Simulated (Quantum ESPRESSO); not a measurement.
# The (001) face of LiPb (slab Li3Pb2): surface electronic structure, part 4 of 7

Aim: the bands that angle-resolved photoemission would see on the (001) face of LiPb (slab Li3Pb2), and the vacuum level. Spin–orbit coupling is left out of the bands unless a step names it.

Quantum ESPRESSO 7.5; DFT, LDA, plane waves, ultrasoft GBRV pseudopotentials, scalar-relativistic.

So far, work function, upper face (eV): step 5 (planar potential and vacuum level) 3.04.

**6. Projected DOS and spectra**

projwfc.x splits the states by atom and shell, which the spectra need, since each shell has its own cross section.

The input, projwfc.in:

```
&projwfc
  prefix = 'pes'
  outdir = './tmp'
  filpdos = 'pes'
  ngauss = 0
  degauss = 0.01102
  DeltaE = 0.05
  Emin = -29.25
  Emax = 12.75
/
```

Command:

```console
$ OMP_NUM_THREADS=1 mpirun -n 4 projwfc.x -in projwfc.in > projwfc.out
```

Log:

```text
[banner, memory and clock lines left out]
Program PROJWFC v.7.5 starts

          URL

     ./tmp/pes.save/

     IMPORTANT: XC functional enforced from input :
     Exchange-correlation= PZ
                           (   1   1   0   0   0   0   0)
     Any further DFT definition will be discarded
     Please, verify this is what you really want

     Check: negative core charge=   -0.000006

     negative rho (up, down):  3.409E-02 0.000E+00

     Gaussian broadening (read from input): ngauss,degauss=   0    0.011020

     Calling projwave ....
     one sub-group per band group will be used

     linear algebra parallelized on   4 procs

  Problem Sizes
  natomwfc =           33
  nx       =           17
  nbnd     =           27
  nkstot   =           21
  npwx     =         2122
  nkb      =           63

     Atomic states used for projection
     (read from pseudopotential files):

     state #   1: atom   1 (Li ), wfc  1 (l=0 m= 1)
     state #   2: atom   1 (Li ), wfc  2 (l=0 m= 1)
     state #   3: atom   1 (Li ), wfc  3 (l=1 m= 1)
     state #   4: atom   1 (Li ), wfc  3 (l=1 m= 2)
     state #   5: atom   1 (Li ), wfc  3 (l=1 m= 3)
     state #   6: atom   2 (Pb ), wfc  1 (l=2 m= 1)
     state #   7: atom   2 (Pb ), wfc  1 (l=2 m= 2)
     state #   8: atom   2 (Pb ), wfc  1 (l=2 m= 3)
     state #   9: atom   2 (Pb ), wfc  1 (l=2 m= 4)
     state #  10: atom   2 (Pb ), wfc  1 (l=2 m= 5)
     state #  11: atom   2 (Pb ), wfc  2 (l=0 m= 1)
     state #  12: atom   2 (Pb ), wfc  3 (l=1 m= 1)
     state #  13: atom   2 (Pb ), wfc  3 (l=1 m= 2)
     state #  14: atom   2 (Pb ), wfc  3 (l=1 m= 3)
     state #  15: atom   3 (Li ), wfc  1 (l=0 m= 1)
     state #  16: atom   3 (Li ), wfc  2 (l=0 m= 1)
     state #  17: atom   3 (Li ), wfc  3 (l=1 m= 1)
     state #  18: atom   3 (Li ), wfc  3 (l=1 m= 2)
     state #  19: atom   3 (Li ), wfc  3 (l=1 m= 3)
     state #  20: atom   4 (Pb ), wfc  1 (l=2 m= 1)
     state #  21: atom   4 (Pb ), wfc  1 (l=2 m= 2)
     state #  22: atom   4 (Pb ), wfc  1 (l=2 m= 3)
     state #  23: atom   4 (Pb ), wfc  1 (l=2 m= 4)
     state #  24: atom   4 (Pb ), wfc  1 (l=2 m= 5)
     state #  25: atom   4 (Pb ), wfc  2 (l=0 m= 1)
     state #  26: atom   4 (Pb ), wfc  3 (l=1 m= 1)
     state #  27: atom   4 (Pb ), wfc  3 (l=1 m= 2)
     state #  28: atom   4 (Pb ), wfc  3 (l=1 m= 3)
     state #  29: atom   5 (Li ), wfc  1 (l=0 m= 1)
     state #  30: atom   5 (Li ), wfc  2 (l=0 m= 1)
     state #  31: atom   5 (Li ), wfc  3 (l=1 m= 1)
     state #  32: atom   5 (Li ), wfc  3 (l=1 m= 2)
     state #  33: atom   5 (Li ), wfc  3 (l=1 m= 3)

 k =   0.0000000000  0.0000000000  0.0000000000
==== e(   1) =   -45.52012 eV ====
     psi = 0.492*[#   1]+0.492*[#  29]+0.005*[#  16]+0.004*[#  12]+0.004*[#  26]

    |psi|^2 = 1.000
==== e(   2) =   -45.52010 eV ====
     psi = 0.488*[#   1]+0.488*[#  29]+0.014*[#  17]+0.005*[#  12]+0.005*[#  26]

    |psi|^2 = 1.000
==== e(   3) =   -44.85279 eV ====
     psi = 0.973*[#  15]+0.006*[#  12]+0.006*[#  26]+0.005*[#   3]+0.005*[#  31]
          +0.003*[#   2]+0.003*[#  30]
    |psi|^2 = 1.000
==== e(   4) =   -16.14104 eV ====
     psi = 0.500*[#   9]+0.500*[#  23]
    |psi|^2 = 1.000
==== e(   5) =   -16.12779 eV ====
     psi = 0.498*[#   6]+0.498*[#  20]+0.001*[#   3]+0.001*[#  31]
    |psi|^2 = 1.000
==== e(   6) =   -16.12497 eV ====
     psi = 0.500*[#   9]+0.500*[#  23]
    |psi|^2 = 1.000
==== e(   7) =   -15.96434 eV ====
     psi = 0.249*[#   7]+0.249*[#   8]+0.249*[#  21]+0.249*[#  22]+0.001*[#  18]
          +0.001*[#  19]
    |psi|^2 = 1.000
==== e(   8) =   -15.96434 eV ====
     psi = 0.249*[#   7]+0.249*[#   8]+0.249*[#  21]+0.249*[#  22]+0.001*[#  18]
          +0.001*[#  19]
    |psi|^2 = 1.000
==== e(   9) =   -15.90979 eV ====
     psi = 0.500*[#  10]+0.500*[#  24]
    |psi|^2 = 1.000
==== e(  10) =   -15.90553 eV ====
     psi = 0.492*[#   6]+0.492*[#  20]+0.007*[#  17]+0.002*[#   3]+0.002*[#  31]

    |psi|^2 = 1.000
==== e(  11) =   -15.90105 eV ====
     psi = 0.500*[#  10]+0.500*[#  24]
    |psi|^2 = 1.000
==== e(  12) =   -15.87695 eV ====
     psi = 0.250*[#   7]+0.250*[#   8]+0.250*[#  21]+0.250*[#  22]
    |psi|^2 = 1.000
==== e(  13) =   -15.87695 eV ====
     psi = 0.250*[#   7]+0.250*[#   8]+0.250*[#  21]+0.250*[#  22]
    |psi|^2 = 1.000
==== e(  14) =    -9.89713 eV ====
     psi = 0.235*[#  11]+0.235*[#  25]+0.210*[#  16]+0.089*[#   2]+0.089*[#  30]
          +0.058*[#   3]+0.058*[#  31]+0.008*[#  12]+0.008*[#  26]+0.007*[#  15]
          +0.001*[#   1]+0.001*[#  29]
    |psi|^2 = 1.000
==== e(  15) =    -8.79637 eV ====
     psi = 0.255*[#  17]+0.237*[#  11]+0.237*[#  25]+0.078*[#   2]+0.078*[#  30]
          +0.036*[#   3]+0.036*[#  31]+0.012*[#  12]+0.012*[#  26]+0.005*[#   6]
          +0.005*[#  20]+0.003*[#   1]+0.003*[#  29]
    |psi|^2 = 0.999
==== e(  16) =    -2.53230 eV ====
     psi = 0.359*[#  12]+0.359*[#  26]+0.097*[#   2]+0.097*[#  30]+0.044*[#  16]
          +0.010*[#   3]+0.010*[#  31]+0.006*[#  15]+0.005*[#  11]+0.005*[#  25]
          +0.003*[#   1]+0.003*[#  29]
    |psi|^2 = 0.999
[...]
psi = 0.189*[#  12]+0.189*[#  26]+0.158*[#   2]+0.158*[#  30]+0.125*[#   3]
          +0.125*[#  31]+0.024*[#  17]+0.011*[#  11]+0.011*[#  25]+0.002*[#   1]
          +0.002*[#   6]+0.002*[#  20]+0.002*[#  29]
[...]
psi = 0.313*[#   3]+0.313*[#  31]+0.096*[#   2]+0.096*[#  30]+0.064*[#  16]
          +0.042*[#  12]+0.042*[#  26]+0.005*[#  11]+0.005*[#  25]
[...]
psi = 0.165*[#  13]+0.165*[#  14]+0.165*[#  27]+0.165*[#  28]+0.101*[#  18]
          +0.101*[#  19]+0.032*[#   4]+0.032*[#   5]+0.032*[#  32]+0.032*[#  33]

[...]
psi = 0.165*[#  13]+0.165*[#  14]+0.165*[#  27]+0.165*[#  28]+0.101*[#  18]
          +0.101*[#  19]+0.032*[#   4]+0.032*[#   5]+0.032*[#  32]+0.032*[#  33]

[...]
psi = 0.208*[#   3]+0.208*[#  31]+0.130*[#  12]+0.130*[#  26]+0.091*[#  17]
          +0.005*[#   2]+0.005*[#  30]+0.003*[#  11]+0.003*[#  25]
[...]
psi = 0.006*[#   2]+0.006*[#  30]+0.002*[#  11]+0.002*[#  25]
[...]
psi = 0.179*[#  13]+0.179*[#  14]+0.179*[#  27]+0.179*[#  28]+0.068*[#   4]
          +0.068*[#   5]+0.068*[#  32]+0.068*[#  33]
[...]
psi = 0.179*[#  13]+0.179*[#  14]+0.179*[#  27]+0.179*[#  28]+0.068*[#   4]
          +0.068*[#   5]+0.068*[#  32]+0.068*[#  33]
[...]
+0.009*[#   2]+0.009*[#  30]
[...]
+0.001*[#  31]
[...]
+0.005*[#  11]+0.005*[#  25]
[...]
k =   0.0000000000  0.1000000000  0.0000000000
[...]
+0.001*[#  13]+0.001*[#  14]+0.001*[#  27]+0.001*[#  28]
[...]
+0.030*[#  30]+0.020*[#  17]+0.016*[#  11]+0.016*[#  25]
[...]
+0.010*[#  32]+0.010*[#  33]+0.009*[#  18]+0.009*[#  19]
[...]
+0.002*[#   3]+0.002*[#  31]+0.001*[#  15]
[...]
+0.058*[#   5]+0.058*[#  32]+0.058*[#  33]
[...]
+0.002*[#  31]
[...]
k =   0.0000000000  0.4000000000  0.0000000000
[...]
+0.003*[#  28]
[...]
+0.001*[#  25]
[...]
psi = 0.499*[#  10]+0.499*[#  24]
[...]
+0.001*[#  30]
[...]
k =   0.0000000000 -0.5000000000  0.0000000000
[...]
psi = 0.499*[#  10]+0.499*[#  24]
[...]
psi = 0.013*[#  16]+0.006*[#   3]+0.006*[#  31]
[...]
k =   0.1000000000  0.1000000000  0.0000000000
[...]
psi = 0.498*[#   6]+0.498*[#  20]
[...]
psi = 0.499*[#   9]+0.499*[#  23]
[...]
psi = 0.499*[#   9]+0.499*[#  23]
[...]
psi = 0.499*[#  10]+0.499*[#  24]
[...]
k =   0.1000000000  0.2000000000  0.0000000000
[...]
psi = 0.498*[#  10]+0.498*[#  24]
[...]
k =   0.1000000000  0.3000000000  0.0000000000
[...]
k =   0.1000000000  0.4000000000  0.0000000000
[...]
k =   0.1000000000 -0.5000000000  0.0000000000
[...]
k =   0.2000000000  0.2000000000  0.0000000000
[...]
psi = 0.497*[#   9]+0.497*[#  23]
[...]
psi = 0.496*[#  10]+0.496*[#  24]
[...]
psi = 0.497*[#  10]+0.497*[#  24]+0.001*[#  17]
[...]
psi = 0.495*[#   6]+0.495*[#  20]+0.002*[#  17]
[...]
k =   0.2000000000  0.3000000000  0.0000000000
[...]
psi = 0.496*[#  10]+0.496*[#  24]+0.002*[#  17]
[...]
k =   0.2000000000  0.4000000000  0.0000000000
[...]
psi = 0.497*[#  10]+0.497*[#  24]+0.003*[#  17]
[...]
k =   0.2000000000 -0.5000000000  0.0000000000
[...]
psi = 0.496*[#  10]+0.496*[#  24]+0.002*[#  16]
[...]
psi = 0.497*[#  10]+0.497*[#  24]+0.003*[#  17]
[...]
k =   0.3000000000  0.3000000000  0.0000000000
[...]
psi = 0.496*[#  10]+0.496*[#  24]+0.004*[#  17]
[...]
psi = 0.497*[#   9]+0.497*[#  23]
[...]
psi = 0.498*[#   6]+0.498*[#  20]
[...]
+0.002*[#   1]+0.002*[#  10]+0.002*[#  24]+0.002*[#  29]
[...]
k =   0.3000000000  0.4000000000  0.0000000000
[...]
+0.001*[#  13]+0.001*[#  14]+0.001*[#  27]+0.001*[#  28]
[...]
+0.002*[#  23]
[...]
+0.011*[#  30]
[...]
+0.007*[#   3]+0.007*[#  31]+0.001*[#  15]
[...]
+0.001*[#   7]+0.001*[#   8]+0.001*[#  21]+0.001*[#  22]
[...]
+0.001*[#  10]+0.001*[#  24]
[...]
+0.002*[#  10]+0.002*[#  24]
[...]
+0.005*[#  27]+0.005*[#  28]+0.002*[#  15]
[...]
k =   0.3000000000 -0.5000000000  0.0000000000
[...]
psi = 0.494*[#   1]+0.494*[#  29]+0.002*[#   2]+0.002*[#  30]
[...]
+0.001*[#  14]+0.001*[#  27]+0.001*[#  28]
[...]
+0.036*[#  22]+0.004*[#  16]+0.002*[#   3]+0.002*[#  31]
[...]
+0.071*[#  24]+0.003*[#  18]+0.003*[#  19]
[...]
+0.001*[#  30]+0.001*[#  31]
[...]
+0.019*[#  22]+0.012*[#   9]+0.012*[#  23]
[...]
psi = 0.249*[#   7]+0.249*[#   8]+0.249*[#  21]+0.249*[#  22]
[...]
+0.001*[#  23]
[...]
psi = 0.404*[#   9]+0.404*[#  23]+0.093*[#   6]+0.093*[#  20]
[...]
psi = 0.484*[#   9]+0.484*[#  23]+0.013*[#   6]+0.013*[#  20]
[...]
psi = 0.406*[#   6]+0.406*[#  20]+0.093*[#   9]+0.093*[#  23]
[...]
+0.001*[#  20]
[...]
+0.012*[#  12]+0.012*[#  26]
[...]
+0.006*[#  15]+0.002*[#   1]+0.002*[#  29]
[...]
+0.001*[#  10]+0.001*[#  24]
[...]
+0.029*[#  11]+0.029*[#  25]+0.003*[#  18]+0.003*[#  19]
[...]
+0.007*[#   4]+0.007*[#   5]+0.007*[#  32]+0.007*[#  33]
[...]
+0.021*[#  11]+0.021*[#  25]
[...]
+0.002*[#  24]
[...]
+0.002*[#  24]
[...]
+0.008*[#  13]+0.008*[#  14]+0.008*[#  27]+0.008*[#  28]
[...]
+0.002*[#  15]
[...]
k =   0.4000000000  0.4000000000  0.0000000000
[...]
psi = 0.495*[#   1]+0.495*[#  29]+0.003*[#   2]+0.003*[#  30]
[...]
psi = 0.987*[#  15]+0.006*[#  16]+0.001*[#   3]+0.001*[#  31]
[...]
+0.002*[#   2]+0.002*[#  30]
[...]
psi = 0.494*[#  10]+0.494*[#  24]+0.006*[#  17]+0.001*[#   3]+0.001*[#  31]
          +0.001*[#   2]+0.001*[#  30]
[...]
psi = 0.247*[#   7]+0.247*[#   8]+0.247*[#  21]+0.247*[#  22]+0.003*[#  18]
          +0.003*[#  19]
[...]
psi = 0.246*[#   7]+0.246*[#   8]+0.246*[#  21]+0.246*[#  22]+0.003*[#  18]
          +0.003*[#  19]+0.002*[#   6]+0.002*[#  20]
[...]
psi = 0.495*[#   6]+0.495*[#  20]
[...]
psi = 0.249*[#   7]+0.249*[#   8]+0.249*[#  21]+0.249*[#  22]+0.001*[#   4]
          +0.001*[#   5]+0.001*[#  32]+0.001*[#  33]
[...]
psi = 0.249*[#   7]+0.249*[#   8]+0.249*[#  21]+0.249*[#  22]
    |psi|^2 = 1.000
==== e(  11) =   -15.80450 eV ====
     psi = 0.499*[#   9]+0.499*[#  23]
    |psi|^2 = 1.000
==== e(  12) =   -15.79661 eV ====
     psi = 0.499*[#   9]+0.499*[#  23]
    |psi|^2 = 1.000
==== e(  13) =   -15.75471 eV ====
     psi = 0.499*[#   6]+0.499*[#  20]
    |psi|^2 = 1.000
==== e(  14) =    -7.26999 eV ====
     psi = 0.385*[#  11]+0.385*[#  25]+0.049*[#  18]+0.049*[#  19]+0.016*[#   4]
          +0.016*[#   5]+0.016*[#  32]+0.016*[#  33]+0.011*[#  12]+0.011*[#  26]
          +0.008*[#  13]+0.008*[#  14]+0.008*[#  27]+0.008*[#  28]+0.003*[#  16]
          +0.002*[#   3]+0.002*[#  31]+0.002*[#   6]+0.002*[#  20]
    |psi|^2 = 0.999
==== e(  15) =    -6.09788 eV ====
     psi = 0.417*[#  11]+0.417*[#  25]+0.019*[#   4]+0.019*[#   5]+0.019*[#  32]
          +0.019*[#  33]+0.013*[#  12]+0.013*[#  26]+0.012*[#  13]+0.012*[#  14]
          +0.012*[#  27]+0.012*[#  28]+0.006*[#  17]+0.002*[#   3]+0.002*[#  31]

    |psi|^2 = 0.999
==== e(  16) =    -1.89513 eV ====
     psi = 0.163*[#  13]+0.163*[#  14]+0.163*[#  27]+0.163*[#  28]+0.106*[#  18]
          +0.106*[#  19]+0.033*[#   4]+0.033*[#   5]+0.033*[#  32]+0.033*[#  33]

    |psi|^2 = 0.997
==== e(  17) =    -1.68522 eV ====
     psi = 0.154*[#  13]+0.154*[#  14]+0.154*[#  27]+0.154*[#  28]+0.067*[#  11]
          +0.067*[#  25]+0.051*[#  18]+0.051*[#  19]+0.023*[#  16]+0.017*[#   4]
          +0.017*[#   5]+0.017*[#  32]+0.017*[#  33]+0.012*[#   3]+0.012*[#  31]
          +0.008*[#   2]+0.008*[#  30]+0.003*[#  12]+0.003*[#  15]+0.003*[#  26]

    |psi|^2 = 0.994
==== e(  18) =    -0.69333 eV ====
     psi = 0.188*[#  13]+0.188*[#  14]+0
```

It took 1.2 s on 4 MPI ranks of AMD EPYC 9R45, shared host.

Numbers from this step:

```
zero of energy                                 : Fermi level
share of occupied states in no projected shell : 0.0013 of the occupied states in the window
DOS at the Fermi level                         : 1.632 states/eV/cell
```

The DOS has structure finer than the step of the table below, so its rows give means over 1 eV, whole bins alone (the curve runs from -18.8 to 4.28 eV). Peaks (eV: height): total -16.7: 56.4; Pb 6p -2.3: 1.85, -1.1: 1.35, -0.6: 1.34, 2.5: 1.32; Li 2p -0.6: 0.691, 2.1: 1.69, 2.8: 2.30, 3.4: 1.81; Pb 6s -10.2: 0.382, -9.0: 1.04, -8.6: 0.859, -7.8: 1.10; Li 2s -3.2: 0.233, 2.2: 0.759, 3.4: 0.542, 4.0: 0.673.

DOS against E, zero at the Fermi level; means over each step; values in states/eV/cell:

```csv
E (eV),total,Pb 6p,Li 2p,Pb 6s,Li 2s,Pb 5d
-18,0,0,0,0,0,0
-17,18.2,0.0141,0.0509,0.00381,0.0170,18.1
-16,1.77,0.00176,0.00310,3.3e-4,4.3e-4,1.76
-15,0,0,0,0,0,0
-14,0,0,0,0,0,0
-13,0,0,0,0,0,0
-12,0,0,0,0,0,0
-11,0.100,0.00288,0.0169,0.0466,0.0338,0
-10,0.764,0.0379,0.234,0.361,0.129,0.00149
-9,1.53,0.0724,0.532,0.829,0.0863,0.00829
-8,1.18,0.0641,0.268,0.819,0.0178,0.00409
-7,0.394,0.0289,0.0450,0.318,0.00120,4.1e-4
-6,0.0377,0.00176,8.8e-4,0.0350,0,0
-5,0,7.4e-6,0,0,2.0e-6,0
-4,0.367,0.255,0.0475,0.00363,0.0595,6.6e-4
-3,1.82,1.20,0.384,0.0336,0.195,0.00373
-2,2.16,1.40,0.552,0.0745,0.112,0.00626
-1,1.91,1.12,0.482,0.139,0.148,0.00652
0,1.62,0.827,0.432,0.184,0.157,0.00468
1,1.94,0.789,0.769,0.191,0.153,0.00476
2,2.72,0.814,1.24,0.0960,0.457,0.00754
3,3.60,0.824,1.66,0.105,0.404,0.0109
```

Simulated valence spectra by photon energy, shown to 13 eV, since a deeper line would dwarf them at some energies; the 100 % can be that line's tail at the edge; this run's widths, added to any smearing of the DOS itself: Gaussian 0.6 eV, Lorentzian 0.2 eV plus 0.03 an eV of depth. Intensity against binding energy, zero at the Fermi level; values in % of the maximum within 13 eV:

```csv
binding energy (eV),21.2 eV,60 eV,1486.7 eV,5414.7 eV,5950 eV
-1.0,2.42,4.97,6.35,5.46,5.24
-0.5,6.75,6.36,10.2,10.2,9.95
0.0,32.2,13.3,31.5,36.8,36.5
0.5,62.6,21.7,55.2,66.2,65.7
1.0,76.5,25.2,67.5,81.7,81.2
1.5,80.9,25.7,70.5,85.5,84.9
2.0,93.0,28.7,76.8,93.1,92.3
2.5,98.3,30.4,79.4,96.1,95.3
3.0,80.0,26.4,64.1,76.6,75.8
3.5,50.2,19.9,43.0,49.6,49.0
4.0,22.1,13.8,24.1,25.5,25.0
4.5,7.27,10.9,14.9,13.5,13.1
5.0,3.18,10.8,13.3,11.1,10.6
5.5,2.43,11.5,14.5,12.2,11.7
6.0,3.08,12.7,19.0,17.4,17.0
6.5,5.88,14.6,29.8,31.4,31.0
7.0,9.57,17.1,42.8,47.9,47.6
7.5,15.2,20.8,62.2,72.7,72.6
8.0,20.9,25.1,81.5,96.9,97.0
8.5,22.4,28.6,85.1,99.6,99.6
9.0,23.1,32.5,86.6,99.2,98.9
9.5,19.8,34.5,77.1,84.5,83.9
10.0,14.2,35.5,62.4,62.9,61.9
10.5,9.31,38.7,54.3,48.9,47.5
11.0,3.90,43.3,49.6,38.3,36.4
11.5,-,51.0,53.4,37.8,35.5
12.0,-,62.2,63.3,43.5,40.5
12.5,-,77.7,78.2,53.0,49.3
```

Maxima picked by a test of local sharpness, so broad peaks and shoulders can be missing; peaks within 0.45 eV of a curve's cut are left out. Valence peaks, by row:

```csv
photon energy (eV),binding energy (eV),height (% of the maximum within 13 eV),main shell,its share (%)
21.2,8.997,23.15,Pb 6s,62.08
21.2,2.347,100,Pb 6p,90.96
60,16.7,7898,Pb 5d,100
60,2.347,30.67,Pb 6p,56.67
1487,16.7,7828,Pb 5d,99.99
1487,8.947,86.67,Pb 6s,65.93
1487,2.297,81.28,Pb 6p,79.62
1487,1.347,70.86,Pb 6p,72.86
5415,16.7,5208,Pb 5d,99.98
5415,8.297,100,Pb 6s,81.44
5415,2.297,98.57,Pb 6p,84.51
5415,1.297,86.05,Pb 6p,76.78
5950,16.7,4833,Pb 5d,99.97
5950,8.297,100,Pb 6s,82.52
5950,2.297,97.77,Pb 6p,84.76
5950,1.297,85.45,Pb 6p,76.92
```

Table of broadened DOS, unweighted empty DOS by E, zero at the Fermi level; read off at these points:

```csv
E (eV),"broadened DOS, unweighted empty DOS (states/eV/cell)"
-0.97,1.5e-4
-0.77,0.00255
-0.57,0.0247
-0.27,0.271
-0.07,0.723
0.03,1.00
0.13,1.27
0.33,1.66
0.53,1.87
0.83,2.04
1.03,1.99
1.23,1.83
1.43,1.72
1.63,1.83
1.83,2.27
2.13,3.17
2.33,3.63
2.53,3.88
2.63,3.89
2.73,3.81
2.93,3.50
3.23,3.30
3.43,3.45
3.63,3.66
```

The spectra weight each projected shell by its atomic cross section (Dirac–Hartree–Slater) and angular factor, for unpolarised light with the analyser at 54.7° from the beam. Broadening, on top of any smearing of the DOS itself: a Gaussian of 0.6 eV and a Lorentzian of 0.2 eV plus 0.03 times the binding energy (full widths), Fermi edge at 20 K. Each atom is damped by exp[−depth/(λ cos θ)], θ = 0° from the normal, λ from the universal curve. Curves are cut 10 eV under the photon energy, above any shell that the free atom's threshold puts out of reach, or at the lower edge of the window: 11.2 eV at 21.2 eV, 18.8 eV at 60 eV, 18.8 eV at 1486.7 eV, 18.8 eV at 5414.7 eV and 18.8 eV at 5950 eV. Dipole terms alone, which is rough above 3 keV; no background, satellites or final-state effects.

Share of each shell in the spectrum's area (%), by photon energy:

```csv
shell,21.2 eV,60 eV,1486.7 eV,5414.7 eV,5950 eV
Li 2s,6.9,0.1,0.0,0.0,0.0
Li 2p,3.5,0.0,0.0,0.0,0.0
Pb 5d,0.0,99.3,96.5,93.3,92.8
Pb 6s,14.1,0.1,1.8,3.5,3.8
Pb 6p,75.5,0.5,1.7,3.2,3.4
```

At the Fermi level the DOS is 1.63 states/eV a cell, and on the broadened curves Pb 6p holds 50 % of the total there.

[end of part 4 of 7]

[Logs are printed without paths, hosts, clocks, repeated set-up lines and the standing remarks that a program may print on its own settings, such as how far it seeks lower states.]

[Hosts, paths, dates, database ids (printed as entryN), source tags and the programs' standing remarks are cut or masked in the printed files.]

[Maps of the electrostatic potential energy from the unnamed code leave out the sawtooth potential of an applied field or a dipole correction, so their vacuum need not be flat; work functions include it.]
